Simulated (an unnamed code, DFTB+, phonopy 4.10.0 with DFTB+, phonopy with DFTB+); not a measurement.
# KCdF3 (Pm-3m): cheap methods against DFT phonons, part 2 of 4

Wanted: phonons of KCdF3 (Pm-3m) from tight binding beside DFT, with their cost.

unnamed code; DFT LDA, scalar-relativistic, plane waves, PAW (first level; the others are named where they enter).

So far. Step 2 (A probe with smearing): A gap of 2.8 eV opens on this mesh, so the crystal is taken as an insulator; the start stands at -3.5 GPa. Step 4 (Tight relaxation): The pressure is down to 0.003 GPa, small enough for phonons.

### Step 5. Linear response in the unnamed code

Linear response needs no supercell and no finite shift, so it serves as the reference. The response to a field is asked too, for the Born charges and infrared strengths. Its interpolated bands hold the LO-TO term, so only solved modes are compared with the displaced cells.

Input file input.yaml:

```yaml
crystal:
  lattice:
    - [4.3037408505, 0.0, 0.0]
    - [0.0, 4.3037408505, 0.0]
    - [0.0, 0.0, 4.3037408505]
  atoms:
    - { symbol: K, position: [0.0, 0.0, 0.0] }
    - { symbol: Cd, position: [0.5, 0.5, 0.5] }
    - { symbol: F, position: [0.0, 0.5, 0.5] }
    - { symbol: F, position: [0.5, 0.0, 0.5] }
    - { symbol: F, position: [0.5, 0.5, 0.0] }
kpoints:
  mp_grid: { grid: [8, 8, 8] }
hamiltonian:
  xc: lda
scf:
  occupations: { method: fixed }
output:
  eigenvalues: true
phonons:
  method: dfpt
  dielectric: true
  rigid_motions: translations
  qmesh: [2, 2, 2]
  temperatures: { t_max: 1000, t_step: 50 }
  qpath:
    path:
      - [[0.0, 0.0, 0.0], [0.0, 0.5, 0.0], [0.5, 0.5, 0.0], [0.0, 0.0, 0.0], [0.5, 0.5, 0.5], [0.0, 0.5, 0.0]]
      - [[0.5, 0.5, 0.5], [0.5, 0.5, 0.0]]
    npoints: 12
```

Started as:

```console
> dft run input.yaml --threads 2 --pin off --max-ram 5120MiB --backend cpu --events-out ev --progress --plain --runs-dir out
```

Numbers of over 12 decimals in the logs are rounded to 6 here.

Log:

```text
[...]
Crystal: 5 atoms, lattice volume = 79.715 Å³
Basis set: ecut = 420 eV, 1551 PW (Γ), exchange–correlation on 60×60×60 points (8 copies of the dense FFT grid, shifted against one another)
Bands: 30, of which v1, the nominal top of the filled ones, is band 25 counted from 1 (24 counted from 0)
Symmetry: 48 space group operations
k-points: 170 of 512 (irreducible under 2 space group operations, time reversal used)
[...]
SCF iter   1: F=—  HF=-11999.097795 eV  |F-HF|=—  |Δ(HF+E_count)|=         —  Δρ=1.92e-2  dr2=2.12e-1  ethr=1.77e-3  ⟨swp⟩=4.6  Hψ=17938  notcnv=0  defer=409
[...]
SCF iter   9: F=-11999.034729 eV  HF=-11999.034729 eV  |F-HF|=3.64e-12  |Δ(HF+E_count)|=  3.27e-10  Δρ=1.87e-7  dr2=3.34e-11  ethr=1.00e-12  ⟨swp⟩=9.4  Hψ=31224  notcnv=0
SCF 1 converged in 9 iterations: F = -11999.034729 eV  dr2 = 3.34e-11
[...]
DFPT response loops at Γ: preconditioner auto → none (the input reference at scf.mixing.eps_inf says where Resta's filter doesn't serve); β = 0.50; Broyden in place of MSR1
NSCF: frozen V_eff on 35 k-points
[...]
DFPT response loops at q = (0, 0, -0.5) (fractional): preconditioner auto → Resta (q_TF=auto, 2.524 Å⁻¹)  ε∞=4.6 (no band partly filled); β = 1.00, the filter's whole step (`scf.mixing.beta` (0.50) is not read by the response loops at its default; to damp them type it under 1.00, their step now; it binds the ground state too); Broyden in place of MSR1
[...]
SCF converged after 9 iterations
Free energy (F): -11999.034729 eV
[...]
Internal energy: -11999.034729 eV  (E = F + TS)
E sigma→0 (E₀):  -11999.034729 eV
Fermi energy:    4.499362 eV
[...]
--- Band table (eV; the first three rows and the last of 170) ---
  k-point 0: bands = [... 21 lower, 2.2644, 2.3441, 2.3441, 2.3441, 7.3221, 12.2592, 12.2592, 12.9465, ... 1 higher]
  k-point 1: bands = [... 21 lower, 2.2775, 2.3270, 2.3612, 2.3612, 7.6013, 12.3259, 12.3667, 13.0215, ... 1 higher]
  k-point 2: bands = [... 21 lower, 2.2757, 2.3851, 2.4377, 2.4377, 8.3520, 12.2007, 12.6361, 13.4731, ... 1 higher]
  k-point 169: bands = [... 21 lower, 2.7337, 2.7337, 4.4994, 4.4994, 11.8653, 11.8653, 11.8653, 13.4720, ... 1 higher]
--- Phonons (Γ-DFPT): 4 representative perturbations + reference, on 170 of 512 k-points (Σ response iterations 14) ---
  k mesh reduced under 2 symmetry operations, with k and −k counted as one. Each operation leaves every solved perturbation unchanged. A smaller set is not considered because the run solves the response to a homogeneous field
  ASR residual: 9.459e-5 → 0.000e0 eV/Å²; symmetrization residual: 8.520e-6 eV/Å²
  ASR residual per site (eV/Å²): 9.46e-5 4.40e-5 6.48e-5 6.48e-5 6.48e-5
  Γ frequencies (cm⁻¹): -61.17 -61.17 -61.17 -48.75 -48.75 -48.75 0.00 0.00 0.00 117.58 117.58 117.58 472.03 472.03 472.03
  ε∞ (high-frequency dielectric tensor):
        2.415475     0.000000     0.000000
       -0.000000     2.415475     0.000000
        0.000000     0.000000     2.415475
  softest optical mode at Γ: -61.17 cm⁻¹; the repairs (sum rule, projections) moved no ω² at Γ by more than (1.66 cm⁻¹)²
  Born effective charges Z* (e; rows j = field, columns β = displacement):
    site 0:
         1.20002   -0.00000    0.00000
         0.00000    1.20002    0.00000
         0.00000    0.00000    1.20002
    site 1:
         2.30152    0.00000    0.00000
        -0.00000    2.30152    0.00000
         0.00000    0.00000    2.30152
    site 2:
        -1.76115   -0.00000   -0.00000
        -0.00000   -0.87020    0.00000
         0.00000    0.00000   -0.87020
    site 3:
        -0.87020   -0.00000    0.00000
         0.00000   -1.76115   -0.00000
         0.00000    0.00000   -0.87020
    site 4:
        -0.87020   -0.00000    0.00000
         0.00000   -0.87020    0.00000
         0.00000    0.00000   -1.76115
  Z* charge neutrality: 1.005e-5 e pre-enforcement
  k-mesh period / interband length: 34.4 Å / 1.08 Å = 31.99 at k = (0.0000, 0.0000, 0.0000), direct gap 4.978 eV — 14 or more, which is no proof of convergence
  optical modes at Γ without the LO–TO term, one row a degenerate level:
      ω (cm⁻¹)  modes    IR ((D/Å)²/amu)
        -61.17      3             8.5652
        -48.75      3             0.0000
        117.58      3             1.6634
        472.03      3            12.3988
  optical modes at Γ + LO–TO along q̂ = [1.0000, 0.0000, 0.0000]:
      ω (cm⁻¹)  modes    IR ((D/Å)²/amu)
        -61.17      2             5.7101
        -48.75      3             0.0000
         94.81      1             0.1968
        117.58      2             1.1089
        177.82      1             1.9653
        472.03      2             8.2659
        525.20      1             5.3804
  optical modes at Γ + LO–TO along q̂ = [0.0000, 1.0000, 0.0000]:
      ω (cm⁻¹)  modes    IR ((D/Å)²/amu)
        -61.17      2             5.7101
        -48.75      3             0.0000
         94.81      1             0.1968
        117.58      2             1.1089
        177.82      1             1.9653
        472.03      2             8.2659
        525.20      1             5.3804
  optical modes at Γ + LO–TO along q̂ = [0.0000, 0.0000, 1.0000]:
      ω (cm⁻¹)  modes    IR ((D/Å)²/amu)
        -61.17      2             5.7101
        -48.75      3             0.0000
         94.81      1             0.1968
        117.58      2             1.1089
        177.82      1             1.9653
        472.03      2             8.2659
        525.20      1             5.3804
--- Phonons (arbitrary-q DFPT): 4 irreducible q on the 2×2×2 mesh ---
  q = [0.0000, 0.0000, 0.0000] (star 1, of the zone-centre solve; hermiticity 1.17e-6, symmetrization 3.43e-7): -61.17 -61.17 -61.17 -48.75 -48.75 -48.75 -0.00 -0.00 0.00 117.58 117.58 117.58 472.03 472.03 472.03
  q = [0.0000, 0.0000, -0.5000] (star 3, 9 solved perturbations in 975 linear systems a pass and spin channel, the states on 125 of 512 k-point pairs; hermiticity 1.10e-6, symmetrization 7.57e-13): -53.15 -53.15 -35.84 -35.84 20.20 78.93 78.93 86.78 86.78 106.80 140.15 224.96 471.55 471.55 488.16
[...]
sum rule: each row above includes the acoustic sum rule's correction from the zone centre's row sums; it moved no ω² by more than (0.96 cm⁻¹)²
  mesh force constants: q→R imaginary residual 5.23e-18; ASR residual 9.459e-5 → 0.000e0 eV/Å²; symmetrization residual 2.665e-14 eV/Å²
  interpolated dispersion: 75 rows × 15 modes
  density of states and harmonic sums: on the 14×14×14 q-mesh, interpolated from the force constants of a 2×2×2 supercell (with the dipole–dipole term)
  largest difference from the sums on the solved wave vectors: F 1.26e-1 eV, S 1.57e-4 and C_V 4.82e-5 eV/K
  zero-point energy: 0.141824 eV/cell   skipped modes (ω ≤ 0): 588, of them read as no rigid motion or as one in doubt: 585 (4.852e0 modes/cell left out, lowest -113.41 cm⁻¹)   left out of the sums: 3.24e-1 of the cell's modes: C_V's classical limit lies that fraction below 3 k_B per atom; for a crystal, a wire or a layer, F and S can be off by more, and a phonons.interpolated_qmesh denser along its periods is the remedy for the sampling
```

Wall time 4.8 min (2 threads of Intel Xeon Platinum 8375C at 2.90GHz (Ice Lake), shared host); peak memory 1.7 GiB; 9.3 min of CPU time.

Worked out from the results:

```
sum-rule residual before enforcement                               : 9.46e-5 eV/Å²
miss of the charge sum rule                                        : 1.01e-5 e
lowest frequency on the path                                       : -113.4 cm⁻¹
share of modes beyond 3i cm⁻¹ on the dense interpolated mesh       : 0.3211
highest optical zone-centre mode (no LO-TO term)                   : 472.0 cm⁻¹
lowest optical zone-centre mode                                    : -61.17 cm⁻¹
mean high-frequency dielectric constant                            : 2.416
largest Born charge in size (third of the trace)                   : 2.301 e
highest mode moved by the LO-TO term                               : 525.2 cm⁻¹
lowest mode on the q mesh (acoustic ones at the zone centre apart) : -113.4 cm⁻¹
```

Frequencies (cm⁻¹) at each irreducible wavevector; negative means imaginary. Frequencies by wavevector:

```csv
q (fractions),star,mode 1,mode 2,mode 3,mode 4,mode 13,mode 14,mode 15
0 0 0,1,-61.17,-61.17,-61.17,-48.75,472,472,472
0 0 -0.5,3,-53.15,-53.15,-35.84,-35.84,471.6,471.6,488.2
0 -0.5 -0.5,3,-112.3,-67.11,-67.11,27.54,369.6,471.1,522.9
-0.5 -0.5 -0.5,1,-113.4,-113.4,-113.4,-46.2,369.5,369.5,546.9
```

No LO-TO term; unit eigenvectors of the mass-weighted matrix. The modes at Γ (shares of kinetic energy by element, %) (negative means imaginary):

| mode | frequency (cm⁻¹) | symmetry | K % | Cd % | F % |
| --- | --- | --- | --- | --- | --- |
| 1 | -61.2 | T1u | 57 | 0 | 43 |
| 2 | -61.2 | T1u | 57 | 0 | 43 |
| 3 | -61.2 | T1u | 57 | 0 | 43 |
| 4 | -48.8 | T2u | 0 | 0 | 100 |
| 5 | -48.8 | T2u | 0 | 0 | 100 |
| 6 | -48.8 | T2u | 0 | 0 | 100 |
| 7 | 0.0 | T1u | 19 | 54 | 27 |
| 8 | 0.0 | T1u | 19 | 54 | 27 |
| 9 | 0.0 | T1u | 19 | 54 | 27 |
| 10 | 117.6 | T1u | 24 | 36 | 40 |
| 11 | 117.6 | T1u | 24 | 36 | 40 |
| 12 | 117.6 | T1u | 24 | 36 | 40 |
| 13 | 472.0 | T1u | 0 | 10 | 90 |
| 14 | 472.0 | T1u | 0 | 10 | 90 |
| 15 | 472.0 | T1u | 0 | 10 | 90 |

Displacements in mode 1 (-61.2 cm⁻¹), the largest set to 1:
```
K1   0.00 -0.08  1.00
Cd2  0.00  0.00 -0.03
F3   0.00  0.07 -0.88
F4   0.00  0.01 -0.88
F5   0.00  0.07 -0.14
```

Displacements in mode 11 (117.6 cm⁻¹), the largest set to 1:
```
K1   0.32  0.69 -0.79
Cd2 -0.23 -0.49  0.56
F3  -0.13  0.87 -1.00
F4   0.41 -0.27 -1.00
F5   0.41  0.87  0.31
```

Transverse modes; imaginary modes left out. Lines of the infrared spectrum (strongest = 100):

```csv
position (cm⁻¹),label,"IR intensity ((D/Å)²/amu), degenerate modes summed, relative"
118,T1u,13
472,T1u,100
```

The lowest mode on the 2×2×2 mesh, acoustic ones at Γ apart, is imaginary, 113i cm⁻¹.

### Step 6. Displaced cells, DFTB+ GFN1-xTB

Moving one atom of a 2×2×2 supercell by 0.01 Å and reading all forces gives a row of force constants; symmetry keeps the number of cells small. Extended tight binding keeps a minimal basis and fitted matrix elements, to save cost against DFT; its parameters were fitted to molecules.

This step: GFN1-xTB tight binding, periodic (DFTB+ 25.1).

Input file forces.py:

```python
import os
import numpy as np
from ase.io import read, write
from ase.units import Rydberg
from ase.calculators.dftb import Dftb
from glob import glob

def calculator(label):
    return Dftb(label=label, directory=label, kpts={'size': (4, 4, 4), 'gamma': True}, Hamiltonian_='xTB', Hamiltonian_Method='GFN1-xTB', Hamiltonian_SCCTolerance=1e-8, Hamiltonian_MaxSCCIterations=200, Hamiltonian_Filling='Fermi { Temperature [K] = 300 }', Hamiltonian_Mixer='Broyden { MixingParameter = 0.1 }')

forces = []
for name in sorted(glob('POSCAR-*')):
    atoms = read(name, format='vasp')
    atoms.calc = calculator(name.replace('POSCAR', 'disp'))
    forces.append(atoms.get_forces())
    print(name, 'energy', round(atoms.get_potential_energy(), 6), 'eV  largest force', round(float(abs(forces[-1]).max()), 5), 'eV/A', flush=True)
np.save('forces.npy', np.array(forces))
```

Input file POSCAR:

```
K  Cd F 
 1.0000000000000000
     4.3037408505374248   -0.0000000000000000   -0.0000000000000000
    -0.0000000000000000    4.3037408505374248   -0.0000000000000000
    -0.0000000000000000   -0.0000000000000000    4.3037408505374248
 K   Cd  F  
   1   1   3
Direct
  0.0000000000000000 -0.0000000000000000  0.0000000000000000
  0.5000000000000001  0.5000000000000001  0.5000000000000001
 -0.0000000000000000  0.5000000000000001  0.5000000000000001
  0.5000000000000001  0.0000000000000000  0.5000000000000001
  0.5000000000000001  0.5000000000000001 -0.0000000000000000
```

Input file displace.py:

```python
import phonopy
from phonopy.interface.calculator import read_crystal_structure, write_supercells_with_displacements
cell, info = read_crystal_structure('POSCAR', interface_mode='vasp')
ph = phonopy.Phonopy(cell, supercell_matrix=[2, 2, 2], primitive_matrix='P')
ph.generate_displacements(distance=0.01)
write_supercells_with_displacements('vasp', ph.supercell, ph.supercells_with_displacements)
ph.save('phonopy_disp.yaml')
print(len(ph.supercells_with_displacements), 'displaced supercells of', len(ph.supercell), 'atoms')
```

Started as:

```console
> python displace.py
> OMP_NUM_THREADS=2 python forces.py
```

Log:

```text
POSCAR-001 energy -3655.263602 eV  largest force 0.02902 eV/A
POSCAR-002 energy -3655.264159 eV  largest force 0.08203 eV/A
POSCAR-003 energy -3655.263791 eV  largest force 0.02708 eV/A
```

The largest force components lie between 0.027 and 0.082 eV/Å.

### Step 7. From forces to phonons, DFTB+ GFN1-xTB

Forces over shifts give the constants, symmetry fills in the rest, and the drift of the forces is removed so that the acoustic modes vanish at Γ. Only wavevectors that fit the supercell are exact.

Input file phonons.py:

```python
import numpy as np
import phonopy

ph = phonopy.load('phonopy_disp.yaml', produce_fc=False, is_nac=False)
f = np.load('forces.npy')
ph.forces = f - f.mean(axis=1, keepdims=True)
ph.produce_force_constants()
ph.symmetrize_force_constants()
ph.run_mesh([2, 2, 2], is_gamma_center=True)
m = ph.get_mesh_dict()
for q, w, x in zip(m['qpoints'], m['weights'], m['frequencies']):
    print('q', np.round(q, 4), 'weight', w, 'THz', np.round(x, 3))
ph.run_mesh([15, 15, 15], is_gamma_center=True)
ph.run_thermal_properties(temperatures=[100, 300], cutoff_frequency=0.05)
for t, F, S, C in zip(*ph.thermal_properties.thermal_properties):
    print(f'T {t:.0f} K  F {F:.3f} kJ/mol  S {S:.3f} J/K/mol  Cv {C:.3f} J/K/mol')
```

Started as:

```console
> python phonons.py
```

Log:

```text
<dir> DeprecationWarning: get_mesh_dict() is deprecated. Use the mesh property to access the Mesh result object; its qpoints, weights, frequencies, eigenvectors, and group_velocities attributes replace the dict keys.
  m = ph.get_mesh_dict()
q [0. 0. 0.] weight 1 THz [-8.357 -8.357 -8.357 -7.551 -7.551 -7.551 -0.     0.     0.     2.519
  2.519  2.519  5.749  5.749  5.749]
q [-0.5  0.   0. ] weight 3 THz [-8.617 -7.973 -7.973 -7.161 -7.161 -7.011 -3.43  -3.43   4.156  4.156
  4.202  4.448  4.767  4.767  7.301]
q [-0.5 -0.5  0. ] weight 3 THz [-8.03  -8.03  -7.735 -7.157 -7.157 -5.928 -5.302  1.269  1.269  3.571
  4.251  4.334  4.334  5.201  7.142]
q [-0.5 -0.5 -0.5] weight 1 THz [-7.842 -7.842 -7.842 -6.034 -6.034 -6.034 -3.898 -3.898 -3.898  3.334
  3.334  4.384  4.384  4.384  6.913]
T 100 K  F 5.068 kJ/mol  S 23.272 J/K/mol  Cv 35.968 J/K/mol
T 300 K  F -5.207 kJ/mol  S 73.039 J/K/mol  Cv 50.714 J/K/mol
```

Numbers from this step:

| Property | Result |
| --- | --- |
| share of modes beyond 3i cm⁻¹ on the dense interpolated mesh | 0.5711 |
| lowest frequency on the path | -287.4 cm⁻¹ |
| highest optical zone-centre mode (no LO-TO term) | 191.8 cm⁻¹ |
| lowest optical zone-centre mode | -278.8 cm⁻¹ |
| lowest mode on the q mesh (acoustic ones at the zone centre apart) | -287.4 cm⁻¹ |

No LO-TO term; unit eigenvectors of the mass-weighted matrix. The modes at Γ (shares of kinetic energy by element, %) (negative means imaginary):

```
mode  frequency (cm⁻¹)  symmetry  K %  Cd %  F %
   1            -278.8       T1u    0    31   68
   2            -278.8       T1u    0    31   68
   3            -278.8       T1u    0    31   68
   4            -251.9       T2u    0     0  100
   5            -251.9       T2u    0     0  100
   6            -251.9       T2u    0     0  100
   7               0.0       T1u   19    54   27
   8               0.0       T1u   19    54   27
   9               0.0       T1u   19    54   27
  10              84.0       T1u   39    14   47
  11              84.0       T1u   39    14   47
  12              84.0       T1u   39    14   47
  13             191.8       T1u   42     1   58
  14             191.8       T1u   42     1   58
  15             191.8       T1u   42     1   58
```

Displacements in mode 1 (-278.8 cm⁻¹), the largest set to 1:
```
K1   0.00  0.06 -0.03
Cd2  0.00 -0.40  0.18
F3   0.00  1.00 -0.44
F4   0.00  0.24 -0.44
F5   0.00  1.00 -0.10
```

Displacements in mode 5 (-251.9 cm⁻¹), the largest set to 1:
```
K1   0.00  0.00  0.00
Cd2  0.00  0.00  0.00
F3   0.00  1.00  0.22
F4   0.09  0.00 -0.22
F5  -0.09 -1.00  0.00
```

Frequencies (cm⁻¹) at each irreducible wavevector; negative means imaginary. Frequencies by wavevector:

```csv
q (fractions),star,mode 1,mode 2,mode 3,mode 4,mode 13,mode 14,mode 15
0 0 0,1,-278.8,-278.8,-278.8,-251.9,191.8,191.8,191.8
-0.5 0 0,3,-287.4,-265.9,-265.9,-238.9,159,159,243.5
-0.5 -0.5 0,3,-267.8,-267.8,-258,-238.7,144.6,173.5,238.2
-0.5 -0.5 -0.5,1,-261.6,-261.6,-261.6,-201.3,146.2,146.2,230.6
```

Phonopy, no LO-TO term. The phonon branches at the labelled points (cm⁻¹):

```csv
point,branch 1,branch 2,branch 3,branch 4,branch 12,branch 13,branch 14,branch 15
Γ,-279,-279,-279,-252,84,192,192,192
halfway,-271,-271,-247,-247,142,180,180,204
X,-287,-266,-266,-239,148,159,159,244
halfway,-280,-254,-249,-239,142,156,166,236
M,-268,-268,-258,-239,145,145,174,238
halfway,-261,-251,-245,-238,142,160,174,214
Γ,-279,-279,-279,-252,84,192,192,192
halfway,-254,-248,-248,-222,142,154,154,220
R,-262,-262,-262,-201,146,146,146,231
halfway,-274,-255,-251,-228,143,148,153,233
X,-287,-266,-266,-239,148,159,159,244
jump to R,-262,-262,-262,-201,146,146,146,231
halfway,-265,-265,-260,-224,145,145,148,234
M,-268,-268,-258,-239,145,145,174,238
```

The phonon density of states has structure finer than the step of the table below, so its rows give means over 20 cm⁻¹, whole bins alone (the curve runs from -296 to 260 cm⁻¹). Peaks (cm⁻¹: height): Cd -264.1: 0.0141, -141.9: 0.0486; F -250.1: 0.140, 161.8: 0.0448, 231.7: 0.0529; K 144.4: 0.150.

Phonopy on the run's constants, 13x13x13 mesh, Gaussian sigma 4.0 cm-1. Table of phonon density of states by wavenumber; means over each step; values in 1/cm⁻¹/cell:

```
wavenumber (cm⁻¹)       Cd        F        K
             -280  0.00479   0.0143   5.2e-6
             -260   0.0104   0.0933   3.0e-5
             -240  0.00467   0.0991   6.3e-5
             -220  0.00252   0.0549   1.1e-4
             -200   2.7e-4   0.0153   8.5e-5
             -180  0.00116   2.4e-4        0
             -160   0.0140  0.00192   2.7e-6
             -140   0.0362  0.00361   3.1e-5
             -120   0.0251  0.00509   8.1e-5
             -100   0.0136  0.00356   8.9e-5
              -80  0.00820  0.00254   1.4e-4
              -60  0.00555  0.00185   1.5e-4
              -40  0.00277   9.6e-4   8.9e-5
              -20  0.00102   3.9e-4   6.2e-5
                0   2.1e-4   8.0e-5   1.1e-5
               20  0.00228   8.0e-4   1.6e-5
               40  0.00198   7.2e-4   1.5e-5
               60  0.00327  0.00129   1.8e-5
               80  0.00333  0.00195   6.5e-4
              100  0.00229  0.00412  0.00454
              120  0.00220   0.0191   0.0165
              140  0.00146   0.0245   0.0982
              160  0.00196   0.0374   0.0216
              180   5.1e-4   0.0143  0.00617
              200   1.8e-5  0.00594  0.00113
              220   7.1e-5   0.0184   1.6e-4
              240   9.5e-5   0.0242   2.5e-4
```

The thermal lines of the log leave the imaginary modes out and are not taken as results.

The top of the spectrum, reached at another wavevector, goes from 547 cm⁻¹ in the first level to 244 cm⁻¹ in the same cell, which was relaxed with LDA and not with GFN1-xTB.

### Step 8. The two compared: unnamed-code LDA and DFTB+ GFN1-xTB

Modes are matched by rank at each shared wavevector, so modes of unlike symmetry can be paired where their order differs.

Worked out from the results:

```
root-mean-square difference : 207.4 cm⁻¹
largest difference          : 316.3 cm⁻¹
```

The 12 of 57 modes that differ most. Frequencies side by side:

```csv
q (reciprocal lattice),mode,unnamed-code LDA (cm⁻¹),DFTB+ GFN1-xTB (cm⁻¹)
0 0 0,13,472,191.8
0 0 0,14,472,191.8
0 0 -0.5,6,78.93,-233.9
0 0 -0.5,13,471.6,159
0 0 -0.5,14,471.6,159
0 -0.5 -0.5,5,51.05,-238.7
0 -0.5 -0.5,14,471.1,173.5
0 -0.5 -0.5,15,522.9,238.2
-0.5 -0.5 -0.5,7,168,-130
-0.5 -0.5 -0.5,8,168,-130
-0.5 -0.5 -0.5,9,168,-130
-0.5 -0.5 -0.5,15,546.9,230.6
```

Differences on the mesh leave out the acoustic modes at Γ and count each listed wavevector once.

The largest difference on the solved modes is 316.3 cm⁻¹, 58 % of the first level's highest frequency, between 547 and 231 cm⁻¹ as paired by rank.

(Part 2 of 4 ends here.)

[Host names and launcher messages were left out of these logs when they were recorded.]

[Logs are printed without paths, hosts, clocks, repeated set-up lines and the standing remarks that a program may print on its own settings, such as how far it seeks lower states.]

[Hosts, paths, dates, database ids (printed as entryN), source tags and the programs' standing remarks are cut or masked in the printed files.]
